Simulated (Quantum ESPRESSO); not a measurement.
**Magnetic state of Cr3Te4 from several starts**

Wanted: the moments of Cr3Te4 and the energy of each order that was tried.

Method: LDA; plane waves with GBRV 1.5 LDA potentials, no spin-orbit coupling, in Quantum ESPRESSO 7.5.

## (1) Starting point

Symmetry: C2/m, No. 12, monoclinic system. Conventional cell: a = 14.252 Å, b = 4.003 Å, c = 6.984 Å, α = 90.00°, β = 118.07°, γ = 90.00°. Nearest to Cr lie 6 Te at 2.80 to 2.83 Å. Nearest to Cr lie 6 Te at 2.72 to 2.85 Å. Nearest to Te lie 5 Cr at 2.81 to 2.85 Å. Nearest to Te lie 4 Cr at 2.72 to 2.80 Å. Farther neighbours and most contacts between anions are not listed.

Coordinates:

```cif
data_structure
_symmetry_space_group_name_H-M 'C2/m'
_symmetry_Int_Tables_number 12
_cell_length_a 14.2518
_cell_length_b 4.0026
_cell_length_c 6.9840
_cell_angle_alpha 90.000
_cell_angle_beta 118.066
_cell_angle_gamma 90.000
_cell_volume 351.55
loop_
_atom_site_label
_atom_site_type_symbol
_atom_site_symmetry_multiplicity
_atom_site_Wyckoff_symbol
_atom_site_fract_x
_atom_site_fract_y
_atom_site_fract_z
_atom_site_occupancy
Cr1 Cr 2 a 0.00000 0.00000 0.00000 1
Cr2 Cr 4 i 0.24067 0.50000 0.72285 1
Te1 Te 4 i 0.13333 0.50000 0.97337 1
Te2 Te 4 i 0.37739 0.50000 0.54784 1
```

The cell comes from Materials Project 2023-11-01, a database of computed structures, and need not be the stable phase.

## (2) Run 1, typed as ferro +++

The signs are those of the starting moments on the seeded atoms, the atoms that are given a moment.

The input, pw.in:

```
&CONTROL
  calculation = 'scf'
  prefix = 'pwscf'
  outdir = './tmp'
  pseudo_dir = './pseudo'
  disk_io = 'nowf'
/
&SYSTEM
  ibrav = 0
  celldm(1) = 8
  nat = 7
  ntyp = 2
  ecutwfc = 40
  ecutrho = 280
  nbnd = 49
  occupations = 'smearing'
  smearing = 'fd'
  degauss = 0.00367493
  nspin = 2
  starting_magnetization(1) = 0.2143
  starting_magnetization(2) = 0
/
&ELECTRONS
  conv_thr = 1.4d-08
  electron_maxstep = 150
  mixing_beta = 0.3
/
ATOMIC_SPECIES
Cr     51.9961 cr_lda_v1.5.uspp.F.UPF
Te    127.6000 te_lda_v1.uspp.F.UPF
CELL_PARAMETERS alat
   1.6832492465851   -0.4727373927783    0.0000000000000
   1.6832492465851    0.4727373927783    0.0000000000000
  -0.7761745805561    0.0000000000000    1.4557316848981
ATOMIC_POSITIONS crystal
Cr      0.0000000000    0.0000000000    0.0000000000
Cr      0.7406675000    0.7406675000    0.7228504200
Cr      0.2593325000    0.2593325000    0.2771495800
Te      0.6333312700    0.6333312700    0.9733652000
Te      0.3666687300    0.3666687300    0.0266348000
Te      0.8773875200    0.8773875200    0.5478417500
Te      0.1226124800    0.1226124800    0.4521582500
K_POINTS automatic
6 6 6 0 0 0
```

Started as:

```
> OMP_NUM_THREADS=1 mpirun -n 4 pw.x -nk 4 -in pw.in > pw.out
```

The log of the run:

```text
Program PWSCF v.7.5 starts

     Message from routine setup:
     using ibrav=0 with symmetry is DISCOURAGED, use correct ibrav instead

     K-points division:     npool     =       4
     Subspace diagonalization in iterative solution of the eigenvalue problem:

     G-vector sticks info
     --------------------
     sticks:   dense  smooth     PW     G-vecs:    dense   smooth      PW
     Sum        2271    1305    407                93851    40581    7097

     Using Slab Decomposition

     bravais-lattice index     =            0
     lattice parameter (alat)  =       8.0000  a.u.
     unit-cell volume          =    1186.1775 (a.u.)^3
     number of atoms/cell      =            7
     number of atomic types    =            2
     number of electrons       =        66.00
     number of Kohn-Sham states=           49
     kinetic-energy cutoff     =      40.0000  Ry
     charge density cutoff     =     280.0000  Ry
     scf convergence threshold =      1.4E-08
     mixing beta               =       0.3000
     number of iterations used =            8  plain     mixing
     Exchange-correlation= SLA  PZ   NOGX NOGC
                           (   1   1   0   0   0   0   0)

     celldm(1)=   8.000000  celldm(2)=   0.000000  celldm(3)=   0.000000
     celldm(4)=   0.000000  celldm(5)=   0.000000  celldm(6)=   0.000000

     crystal axes: (cart. coord. in units of alat)
               a(1) = (   1.683249  -0.472737   0.000000 )
               a(2) = (   1.683249   0.472737   0.000000 )
               a(3) = (  -0.776175   0.000000   1.455732 )

     reciprocal axes: (cart. coord. in units 2 pi/alat)
               b(1) = (  0.297045 -1.057670  0.158380 )
               b(2) = (  0.297045  1.057670  0.158380 )
               b(3) = ( -0.000000  0.000000  0.686940 )

     PseudoPot. # 1 for Cr read from file:
     cr_lda_v1.5.uspp.F.UPF
     Pseudo is Ultrasoft + core correction, Zval = 14.0
     Generated by new atomic code, or converted to UPF format
     Using radial grid of  857 points,  6 beta functions with:
                l(1) =   0
                l(2) =   0
                l(3) =   1
                l(4) =   1
                l(5) =   2
                l(6) =   2
     Q(r) pseudized with  8 coefficients,  rinner =    0.950   0.950   0.950
                                                       0.950   0.950

     PseudoPot. # 2 for Te read from file:
     te_lda_v1.uspp.F.UPF
     Pseudo is Ultrasoft + core correction, Zval =  6.0
     Generated by new atomic code, or converted to UPF format
     Using radial grid of  891 points,  5 beta functions with:
                l(1) =   0
                l(2) =   0
                l(3) =   1
                l(4) =   1
                l(5) =   2
     Q(r) pseudized with  6 coefficients,  rinner =    1.800   1.800   1.800
                                                       1.800   1.800

     atomic species   valence    mass     pseudopotential
     Cr               14.00    51.99610     Cr( 1.00)
     Te                6.00   127.60000     Te( 1.00)

     Starting magnetic structure
     atomic species   magnetization
     Cr              0.214
     Te              0.000

      4 Sym. Ops., with inversion, found

   Cartesian axes

     site n.     atom                  positions (alat units)
         1        Cr     tau(   1) = (   0.0000000   0.0000000   0.0000000  )
         2        Cr     tau(   2) = (   1.9323979   0.0000000   1.0522763  )
         3        Cr     tau(   3) = (   0.6579260  -0.0000000   0.4034554  )
         4        Te     tau(   4) = (   1.3766074  -0.0000000   1.4169586  )
         5        Te     tau(   5) = (   1.2137165   0.0000000   0.0387731  )
         6        Te     tau(   6) = (   2.5285029   0.0000000   0.7975106  )
         7        Te     tau(   7) = (   0.0618210  -0.0000000   0.6582211  )

     number of k points=    68  Fermi-Dirac smearing, width (Ry)=  0.0037
                       cart. coord. in units 2pi/alat
        k(    1) = (   0.0000000   0.0000000   0.0000000), wk =   0.0046296
        k(    2) = (   0.0000000   0.0000000   0.1144900), wk =   0.0092593
        k(    3) = (   0.0000000   0.0000000   0.2289799), wk =   0.0092593
        k(    4) = (   0.0000000   0.0000000  -0.3434699), wk =   0.0046296
        k(    5) = (   0.0495074   0.1762783   0.0263966), wk =   0.0185185
        [... 63 further k-points ...]

     Dense  grid:    93851 G-vectors     FFT dimensions: (  75,  75,  72)

     Smooth grid:    40581 G-vectors     FFT dimensions: (  60,  60,  54)

     Check: negative core charge=   -0.000001
     Generating pointlists ...
     new r_m :   0.2654 (alat units)  2.1229 (a.u.) for type    1
     new r_m :   0.2654 (alat units)  2.1229 (a.u.) for type    2

     Initial potential from superposition of free atoms

     starting charge      62.9992, renormalised to      66.0000

     negative rho (up, down):  1.712E-03 1.100E-03
     Starting wfcs are   46 randomized atomic wfcs +    3 random wfcs

     Self-consistent Calculation

     iteration #  1     ecut=    40.00 Ry     beta= 0.30
     Davidson diagonalization with overlap
     ethr =  1.00E-02,  avg # of iterations =  6.0

     negative rho (up, down):  1.106E-03 2.539E-03

     total energy              =    -631.80628904 Ry
     estimated scf accuracy    <       2.82956638 Ry

     total magnetization       =     7.79 Bohr mag/cell
     absolute magnetization    =     8.10 Bohr mag/cell

     iteration #  2     ecut=    40.00 Ry     beta= 0.30
     Davidson diagonalization with overlap
     ethr =  4.29E-03,  avg # of iterations =  2.5

     negative rho (up, down):  4.492E-04 2.620E-03

     total energy              =    -631.94899441 Ry
     estimated scf accuracy    <       4.53557794 Ry

     total magnetization       =     8.02 Bohr mag/cell
     absolute magnetization    =     9.21 Bohr mag/cell

     iteration #  3     ecut=    40.00 Ry     beta= 0.30
     Davidson diagonalization with overlap
     ethr =  4.29E-03,  avg # of iterations =  1.3

     negative rho (up, down):  2.379E-04 2.760E-03

     total energy              =    -632.32906310 Ry
     estimated scf accuracy    <       4.86104623 Ry

     total magnetization       =     7.30 Bohr mag/cell
     absolute magnetization    =     7.91 Bohr mag/cell

     [... further iterations left out ...]

     iteration # 12     ecut=    40.00 Ry     beta= 0.30
     Davidson diagonalization with overlap
     ethr =  8.08E-10,  avg # of iterations =  2.0

     negative rho (up, down):  0.000E+00 8.008E-03

     total energy              =    -632.59062176 Ry
     estimated scf accuracy    <       0.00000015 Ry

     total magnetization       =     9.93 Bohr mag/cell
     absolute magnetization    =    11.25 Bohr mag/cell

     iteration # 13     ecut=    40.00 Ry     beta= 0.30
     Davidson diagonalization with overlap
     ethr =  2.23E-10,  avg # of iterations =  1.9

     negative rho (up, down):  0.000E+00 8.011E-03

     total energy              =    -632.59062179 Ry
     estimated scf accuracy    <       0.00000002 Ry

     total magnetization       =     9.93 Bohr mag/cell
     absolute magnetization    =    11.25 Bohr mag/cell

     iteration # 14     ecut=    40.00 Ry     beta= 0.30
     Davidson diagonalization with overlap
     ethr =  3.37E-11,  avg # of iterations =  3.4

     negative rho (up, down):  0.000E+00 8.011E-03

     total energy              =    -632.59062181 Ry
     estimated scf accuracy    <       0.00000002 Ry

     total magnetization       =     9.93 Bohr mag/cell
     absolute magnetization    =    11.25 Bohr mag/cell

     iteration # 15     ecut=    40.00 Ry     beta= 0.30
     Davidson diagonalization with overlap
     ethr =  2.42E-11,  avg # of iterations =  1.1

     negative rho (up, down):  0.000E+00 8.012E-03

     Magnetic moment per site  (integrated on atomic sphere of radius R)
     atom   1 (R=0.265)  charge= 12.4450  magn=  3.2902
     atom   2 (R=0.265)  charge= 12.4697  magn=  3.1589
     atom   3 (R=0.265)  charge= 12.4697  magn=  3.1589
     atom   4 (R=0.265)  charge=  3.2352  magn= -0.1001
     atom   5 (R=0.265)  charge=  3.2352  magn= -0.1001
     atom   6 (R=0.265)  charge=  3.2406  magn= -0.1318
     atom   7 (R=0.265)  charge=  3.2406  magn= -0.1318

     End of self-consistent calculation

     Number of k-points >= 100: set verbosity='high' to print the bands.

     the Fermi energy is     8.2878 ev

!    total energy              =    -632.59062181 Ry
     estimated scf accuracy    <          1.2E-09 Ry
     smearing contrib. (-TS)   =      -0.00171206 Ry
     internal energy E=F+TS    =    -632.58890975 Ry

     The total energy is F=E-TS. E is the sum of the following terms:
     one-electron contribution =    -396.55521523 Ry
     hartree contribution      =     219.08230705 Ry
     xc contribution           =    -124.51922555 Ry
     ewald contribution        =    -330.59677602 Ry

     total magnetization       =     9.93 Bohr mag/cell
     absolute magnetization    =    11.25 Bohr mag/cell

     convergence has been achieved in  15 iterations

=------------------------------------------------------------------------------=
   JOB DONE.
=------------------------------------------------------------------------------=
```

The job ended after 6 min (4 MPI ranks of Arm Neoverse V1, shared host; peak memory 1.1 GiB).

Spin moment in the atom's sphere by atom:

| atom | spin moment in the atom's sphere (μB) |
| --- | --- |
| Cr1 | 3.29 |
| Cr2 | 3.16 |
| Cr3 | 3.16 |
| Te4 | -0.10 |
| Te5 | -0.10 |
| Te6 | -0.13 |
| Te7 | -0.13 |

Numbers from this step:

| Property | Result |
| --- | --- |
| smearing term TS | 0.02329 eV |
| magnetization | 9.934 μB |
| absolute magnetization | 11.25 μB |
| final state | ferromagnetic |

Spin density in the ac plane of the conventional cell at fractional y = 0.000, with atoms of Cr and Te within 0.2 Å of it.

Ten even steps from '0' (0.0 e/Å³) to '9' (3.8 e/Å³), each cell a mean:
```
8200000000000000000000000000000000000038
2000000000000000000000000000000000000012
0000000000000000000000000000001000000000
0000000000000000000000000000024200000000
0000000000000000000000000000169400000000
0000000000000000000000000001595100000000
0000000000000000000000000001351000000000
0000000000000000000000000000110000000000
0000000000000000000000000000000000000000
0000000000000000000000000000000000000000
0000000000000000000000000000000000000000
0000000000121000000000000000000000000000
0000000001673000000000000000000000000000
0000000015971000000000000000000000000000
0000000026710000000000000000000000000000
0000000012100000000000000000000000000000
1100000000000000000000000000000000000000
5410000000000000000000000000000000000002
9610000000000000000000000000000000000028
```
Columns run along a (14.3 Å), rows up along c (7.0 Å), edges of the conventional cell, whose origin can differ from the input's. Atoms in or near the plane, at fractional coordinates: Cr at (0.00, 0.00), Cr at (0.74, 0.72), Cr at (0.26, 0.28), Te at (0.63, 0.97), Te at (0.37, 0.03), Te at (0.88, 0.55), Te at (0.12, 0.45).

Valence density in the ac plane of the conventional cell at fractional y = 0.000, with atoms of Cr and Te within 0.2 Å of it. It is the smooth field of the valence electrons, not physical close to the nuclei.

Ten steps, logarithmic in the rise over the least value, from '0' (0 e/Å³) to '9' (13 e/Å³), each cell a mean:
```
9731100000123222321112331223221111111489
6311000001123333210012322223211211111368
2100000001122222100012333332234431111233
1000000001112111000011223222378742112222
1000000001111000000001111113799842122221
1000001111100000000000001125999632233322
1000122221100000000000000125886323322332
0011233321100000000000000123443223221331
0112322322100010000000000112211232222321
0123222322111111000000000111111232123210
1232122322232210000000000000001233332110
1232223323565310000000000000001223221000
1233333236997310000000000000001122110000
1233322259896211111000000000011111000000
1222211369973222221100000011111000000000
2222111256632233332100001122211000000001
5542111223222332232100012233321000000013
9852111111123321232111123223321000001137
9952111101123222232111232212321000111269
```
Columns run along a (14.3 Å), rows up along c (7.0 Å), edges of the conventional cell, whose origin can differ from the input's. Atoms in or near the plane, at fractional coordinates: Cr at (0.00, 0.00), Cr at (0.74, 0.72), Cr at (0.26, 0.28), Te at (0.63, 0.97), Te at (0.37, 0.03), Te at (0.88, 0.55), Te at (0.12, 0.45).

(Part 1 of 3 ends here.)

[Logs and program files are shortened in this print: banners, set-up blocks, solver, clock and traceback lines can be left out without a mark of their own.]

[Logs are printed without paths, hosts, clocks, repeated set-up lines and the standing remarks that a program may print on its own settings, such as how far it seeks lower states.]

[Hosts, paths, dates, database ids (printed as entryN), source tags and the programs' standing remarks are cut or masked in the printed files.]

[Where a cell is said to come from a database of computed structures, the database is the Materials Project.]
